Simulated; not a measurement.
**Si_i (8-fold void) in SiO2 (P3_121), charge +1**

Aim: the structure, spin and electronic states of Si_i (8-fold void) in SiO2 (P3_121) with charge +1. The model is a cell of 72 host atoms with 1 Si put in.

Program: an electronic-structure code. Level of theory: plane-wave PAW DFT, r2SCAN, HSE06 and PBE0 form with 0.4 exact exchange; relaxation and single points of a defect supercell at fixed charge in a uniform background. Results are calculated unless marked as measured.

Report form: the programs' logs are mostly left out.

## 1. The structure

The cell holds 73 atoms: 25 Si and 48 O. Cell: a = 9.842 Å, b = 9.842 Å, c = 10.833 Å, α = 90.0°, β = 90.0°, γ = 120.0°. It derives from SiO2 (space group P3_121). Nearest the centre at fractional (1.000, 0.173, 0.083): Si73 at 0.00 Å, O54 at 2.26 Å, O6 at 2.26 Å, O59 at 2.27 Å, O7 at 2.27 Å, O13 at 2.39 Å, O44 at 2.39 Å, Si1 at 2.47 Å. The cell carries charge +1.

Coordinates:

The host's dielectric constants go in as inputs: (2.49, 2.49, 2.52) for the electrons alone, (4.64, 4.64, 4.86) with the ions, computed on the host (DFPT, PBEsol, on the r2SCAN cell), and a cell off the functional's own equilibrium shifts the ionic part.

The cell's shortest repeat is 9.8 Å.

The run is spin-polarised, with the moment locked to 1 μB.

## 2. Geometry, r2SCAN

Each atom starts 0.05 Å or so off its site in a random direction: a symmetric start keeps its symmetry, and would miss off-centre moves and Jahn–Teller distortions. Forces are taken at one point at (¼, ¼, ¼). The cell holds 1 electron fewer than the neutral one, with a uniform background that keeps it neutral on the whole. The electron count is odd, so at least one spin is unpaired; this run locks the moment at 1 μB.

qp1_M1.relax/input.yaml

```yaml
crystal:
  lattice:
    - [4.92110207, 0.0, 0.0]
    - [-2.46055103, 4.2617994, 0.0]
    - [0.0, 0.0, 5.41653476]
  atoms:
    - { symbol: Si, position: [0.531029, 0.531029, 0.0] }
    - { symbol: Si, position: [0.0, 0.468971, 0.666667] }
    - { symbol: Si, position: [0.468971, 0.0, 0.333333] }
    - { symbol: O, position: [0.269038, 0.413213, 0.784584] }
    - { symbol: O, position: [0.586787, 0.855825, 0.117918] }
    - { symbol: O, position: [0.144175, 0.730962, 0.451251] }
    - { symbol: O, position: [0.413213, 0.269038, 0.215416] }
    - { symbol: O, position: [0.730962, 0.144175, 0.548749] }
    - { symbol: O, position: [0.855825, 0.586787, 0.882082] }
  supercell: [2, 2, 2]
  defects:
    - { interstitial: { symbol: Si, position: [1.0, 0.173454, 0.083333] } }
total_charge: 1
basis:
  ecutwfc: 500
  xc_grid: 2
hamiltonian:
  xc: r2scan
  pseudopotentials: { kind: paw, paw: { folder: soft_1 } }
kpoints:
  mp_grid: { grid: [1, 1, 1], shift: [0.25, 0.25, 0.25] }
magnetization:
  spin_polarized: true
  initial_magnetization: 1
  spin_locking: { lock_magnetization: hard }
scf:
  occupations: { method: fixed }
  max_iter: 60
output:
  forces: true
  charged_corrections:
    epsilon: [2.49, 2.49, 2.52]
    static_epsilon: [4.64, 4.64, 4.86]
    defect_position: [1.0, 0.173476, 0.083333]
relax:
  f_tol: 0.02
  max_steps: 60
  random_displacement: { amplitude: 0.05, seed: 8026 }
checkpoint:
  write: "../qp1_M1.relax.run"
  compress: false
  write_wavefunctions: true
  write_every: 100000
```

Launch:

```
> dft run input.yaml --threads 8 --pin off --max-ram 18841MiB --backend cpu --events-out ev --progress --plain --runs-dir out
```

The job ended after 3.3 min (8 threads of Arm Neoverse V2, shared host; peak memory 3.7 GiB).

The steps of the relaxation:

| step | energy less that of the first step (eV) | largest force component (eV/Å) |
| --- | --- | --- |
| 1 | 0.0000 | 4.5102 |
| 2 | -2.5392 | 2.6284 |
| 3 | -4.2104 | 0.6076 |
| 4 | -4.5882 | 0.9585 |
| 5 | -4.7179 | 0.5192 |
| 6 | -4.7660 | 0.9566 |
| 7 | -4.8509 | 0.6573 |
| 8 | -4.8712 | 0.5457 |
| 9 | -4.9343 | 0.2089 |
| 10 | -4.9390 | 0.0845 |
| 11 | -4.9460 | 0.0353 |
| 12 | -4.9462 | 0.0108 |

The atoms that moved most (Å, from the sites as typed, ahead of the random displacement, the mean shift of all atoms taken out):

```csv
atom,dx,dy,dz,length
O7,0.443,0.012,-0.146,0.466
O59,-0.224,-0.378,0.155,0.466
O13,0.223,0.224,-0.199,0.374
O44,-0.307,-0.078,0.192,0.370
O61,0.024,-0.292,-0.173,0.340
O23,0.239,-0.161,0.171,0.335
O54,0.188,-0.229,0.155,0.335
O6,0.108,-0.275,-0.157,0.335
```

The largest force component ends at 0.0108 eV/Å, within the tolerance of 0.02 eV/Å. The energy fell by 4.95 eV, counted from the randomly displaced start.

Neighbours of Si73 at the end:

```csv
atom,distance (Å)
O6,1.922
O54,1.925
Si1,2.662
Si39,2.688
O13,2.703
O7,2.703
O44,2.708
O59,2.715
```

## 3. Relaxing the atoms, HSE06

A change of functional changes the forces, most of all where a carrier localises, so the structure is relaxed again under HSE06.

The sampling is now the zone centre alone.

qp1_M1.hrelax/input.yaml

```yaml
crystal:
  checkpoint: "../qp1_M1.relax.run"
  host: checkpoint
total_charge: 1
basis:
  ecutwfc: 420
  xc_grid: 2
hamiltonian:
  xc: hse06
  pseudopotentials: { kind: paw, paw: { folder: soft_1 } }
kpoints:
  mp_grid: { grid: [1, 1, 1] }
magnetization:
  spin_polarized: true
  initial_magnetization: 1
  spin_locking: { lock_magnetization: hard }
scf:
  occupations: { method: fixed }
  max_iter: 60
output:
  forces: true
  charged_corrections:
    epsilon: [2.49, 2.49, 2.52]
    static_epsilon: [4.64, 4.64, 4.86]
    defect_position: [1.0, 0.173476, 0.083333]
relax:
  f_tol: 0.03
  max_steps: 40
  escape_saddle: false
checkpoint:
  write: "../qp1_M1.hrelax.run"
  compress: false
  write_wavefunctions: true
  write_every: 100000
```

It took 10 min on 8 threads; peak memory 2.6 GiB.

Relaxation path:

```csv
step,energy less that of the first step (eV),largest force component (eV/Å)
1,0.0000,0.1183
2,-0.0090,0.0835
3,-0.0172,0.1584
4,-0.0023,0.4430
5,-0.0180,0.1493
6,-0.0172,0.2519
7,-0.0252,0.0869
8,-0.0280,0.0134
9,-0.0280,0.0134
```

Relaxation steps 4, 6 were tried and not accepted.

The atoms that moved most (Å):

| atom | dx | dy | dz | length |
| --- | --- | --- | --- | --- |
| O7 | -0.023 | -0.037 | -0.028 | 0.052 |
| O59 | 0.039 | -0.003 | 0.029 | 0.049 |
| O15 | 0.010 | 0.023 | 0.021 | 0.033 |
| O61 | 0.015 | -0.014 | -0.024 | 0.032 |
| O5 | 0.011 | -0.026 | 0.014 | 0.032 |
| O25 | 0.014 | -0.020 | -0.019 | 0.031 |
| O23 | 0.001 | -0.022 | 0.021 | 0.030 |
| O41 | 0.009 | -0.022 | 0.019 | 0.030 |

The largest force component ends at 0.0134 eV/Å, within the tolerance of 0.03 eV/Å. The energy fell by 0.03 eV.

Neighbours of Si73 at the end:

```csv
atom,distance (Å)
O6,1.918
O54,1.919
Si1,2.668
Si39,2.674
O13,2.695
O44,2.696
O7,2.700
O59,2.706
```

## 4. Single point on the relaxed structure

This run also reports how far each state near the gap is spread, and the spin density at the nuclei.

qp1_M1.hyb/input.yaml

```yaml
crystal:
  checkpoint: "../qp1_M1.hrelax.run"
  host: checkpoint
total_charge: 1
basis:
  ecutwfc: 420
  xc_grid: 2
hamiltonian:
  xc: hse06
  pseudopotentials: { kind: paw, paw: { folder: soft_1 } }
kpoints:
  mp_grid: { grid: [1, 1, 1] }
magnetization:
  spin_polarized: true
  initial_magnetization: 1
  spin_locking: { lock_magnetization: hard }
scf:
  occupations: { method: fermi_dirac, width: 0.01 }
  max_iter: 60
output:
  forces: true
  charged_corrections:
    epsilon: [2.49, 2.49, 2.52]
    static_epsilon: [4.64, 4.64, 4.86]
    defect_position: [1.0, 0.173476, 0.083333]
  eigenvalues: true
  eigenstates: { localisation: true }
  populations: true
  efg: {}
  write_density: true
  write_potential: true
  volumetric_format: npy
checkpoint:
  read: "../qp1_M1.hrelax.run"
  write: "../qp1_M1.hyb.run"
  compress: false
  write_wavefunctions: false
  write_every: 100000
```

Wall time 86 s (8 threads); peak memory 2.5 GiB.

States next to the filling edge at the first k-point, on the run's own zero (eigenstates.tsv). The participation number counts the atoms that a state is spread over, of 73; bands count from 0.

```csv
spin,band,energy (eV),occupation,participation,largest share on,share
down,187,1.341,1.00,21.0,O27,0.09
down,188,1.357,1.00,23.6,O36,0.08
down,189,1.412,1.00,22.3,O51,0.08
down,190,1.442,1.00,27.0,O72,0.08
down,191,1.473,1.00,28.4,O61,0.06
down,192,3.202,1.00,3.9,Si73,0.48
down,193,7.759,0.00,4.4,Si73,0.45
down,194,9.193,0.00,37.4,Si73,0.11
down,195,9.513,0.00,5.4,Si73,0.40
down,196,9.796,0.00,9.1,Si73,0.30
down,197,11.302,0.00,56.1,O25,0.03
up,188,1.356,1.00,23.7,O36,0.08
up,189,1.404,1.00,22.6,O51,0.07
up,190,1.436,1.00,28.2,O72,0.07
up,191,1.468,1.00,27.3,O61,0.06
up,192,2.667,1.00,4.9,Si73,0.41
up,193,5.410,1.00,4.1,Si73,0.47
up,194,9.061,0.00,10.2,Si73,0.28
up,195,9.441,0.00,5.3,Si73,0.40
up,196,9.495,0.00,23.3,Si73,0.17
up,197,11.293,0.00,56.8,O25,0.03
up,198,11.329,0.00,23.5,Si1,0.08
```

Under HSE06 at the zone centre alone, the highest filled state is spin up, spread over 4 of 73 atoms, and the lowest empty one, 2.35 eV above it, is spin down, spread over 4 of 73 atoms.

Löwdin populations of the atoms near the centre, and their excess over far atoms of the same element, which can also hold differences between inequivalent host sites (the log counts sites from 0):

```csv
atom,distance from the centre (Å),electrons,excess
Si73,0.05,3.390,1.193
O54,1.95,6.713,-0.070
O6,1.95,6.713,-0.071
Si39,2.66,2.281,0.084
Si1,2.66,2.283,0.086
O7,2.67,6.784,0.001
O59,2.67,6.784,0.001
O44,2.69,6.761,-0.022
```

The largest moments in the atoms' spheres: Si73 0.15, O13 0.05, O44 0.04, O5 0.04, O43 0.04, O7 0.02 μB.

Contact couplings A = (2/3) μ0 ge μB gN μN ρs / (2S h), for each element's most abundant magnetic isotope:

```
atom  isotope  distance from the centre (Å)  contact spin density (e/Å³)  A (MHz)
  O7      17O                          2.67                        0.409    -36.8
 O59      17O                          2.67                        0.404    -36.3
 O13      17O                          2.69                        0.369    -33.1
 O44      17O                          2.69                        0.366    -32.8
  O5      17O                          2.90                        0.244    -21.9
 O43      17O                          2.89                        0.240    -21.6
Si39     29Si                          2.66                      -0.0531      7.0
 Si3     29Si                          3.79                       0.0500     -6.6
Si37     29Si                          2.98                       0.0484     -6.4
 Si1     29Si                          2.66                      -0.0483      6.4
```

Spin density in the ab plane at fractional z = 0.083, through the centre, with atoms of O and Si within 0.45 Å of it.

Ten even steps from '_' (-0.04 e/Å³) to '@' (0.18 e/Å³), each cell a mean:
```
........................................................
........................................::--==::........
........................................::==--::........
......................................::::::............
......................................::::..............
......................................::::..............
........................................................
........................................................
........................................................
........................................................
......................::................................
....................::::::..............................
................::::==::::..............................
..............::++--::::................................
....::::::....--++::....................................
..::::----::....::......................................
..::==++++--::......................................::..
::==%%%%**==::..................................::::::::
::++@@@@++--::................................::::====--
::==**++--::::--....................::..::::..::==####--
..::--::..::++--::::............::::----++::::==##@@##::
__........::::::::::............::--======::::++####==__
__............::::..............::::::::..::--======::__
..........................................::::::::::....
```
Columns run along a (9.8 Å), rows up along b (9.8 Å). Atoms in or near the plane, at fractional coordinates: O at (0.32, 0.43), O at (0.25, 0.13), O at (0.31, 0.91), O at (0.19, 0.61), O at (0.81, 0.41), O at (0.68, 0.11), O at (0.75, 0.88), O at (0.69, 0.60), Si at (0.00, 0.18).

Electrostatic potential energy in the ab plane at fractional z = 0.083, through the centre, with atoms of O and Si within 0.45 Å of it. With pseudopotentials it is smooth inside the atoms' cores, unlike the true potential.

Values in eV, 13 rows by 16 columns, each cell a mean:
```
 10   9   5  -1 -14 -25   1  11  10   8   2  -6 -16  -1   9  10
 11   9   7   1 -28 -19   7  10  10   8   4 -25 -30   0   9  10
 11  10   8   3  -5   0   7  10  10  10   7  -8  -5   3   8  10
 10   9   6  -3  -5   4   8  10  10   9   6  -2  -2   5   9  10
 10   9  -6 -28  -9   7   8  10  10   9  -5 -26  -8   7   9  10
 11   8 -20 -22  -2   4   8  10  11   8 -23 -25  -2   4   8  10
 11   9   3  -4  -8 -18  -3  10  11   9   2  -5  -7  -9   5  11
  9   7   3   0 -24 -29   0  10  10   8   4  -2 -28 -29   4  10
  5   3   5   5  -5  -2   6   9  10   9   7   2 -13  -3   7   7
-20 -13   3   3  -3   1   7  10  10   9   6   0  -5   1   4  -5
-17 -13   5  -7 -24  -2   9  10  10   9   0 -15  -2   5  -4 -23
-11   5   5 -27 -24   3   8  10  10   6 -27 -29   1   5  -6 -21
  8  10   7  -3  -3   3   8  11  11   6  -9  -5   1   5   6   6
```
Columns run along a (9.8 Å; values clipped at the 3rd and 97th percentile), rows up along b (9.8 Å). Atoms in or near the plane, at fractional coordinates: O at (0.32, 0.43), O at (0.25, 0.13), O at (0.31, 0.91), O at (0.19, 0.61), O at (0.81, 0.41), O at (0.68, 0.11), O at (0.75, 0.88), O at (0.69, 0.60), Si at (0.00, 0.18).

(Continued in part 2 of 2.)

[Logs are printed without paths, hosts, clocks, repeated set-up lines and the standing remarks that a program may print on its own settings, such as how far it seeks lower states.]

[Hosts, paths, dates, database ids (printed as entryN), source tags and the programs' standing remarks are cut or masked in the printed files.]

[A defect's name tells the site on which it was built; relaxed atoms can leave that site.]

[For some hosts the program warned that the k-mesh of the response run may be too coarse for force constants and the static dielectric constant; such warnings are not shown here.]
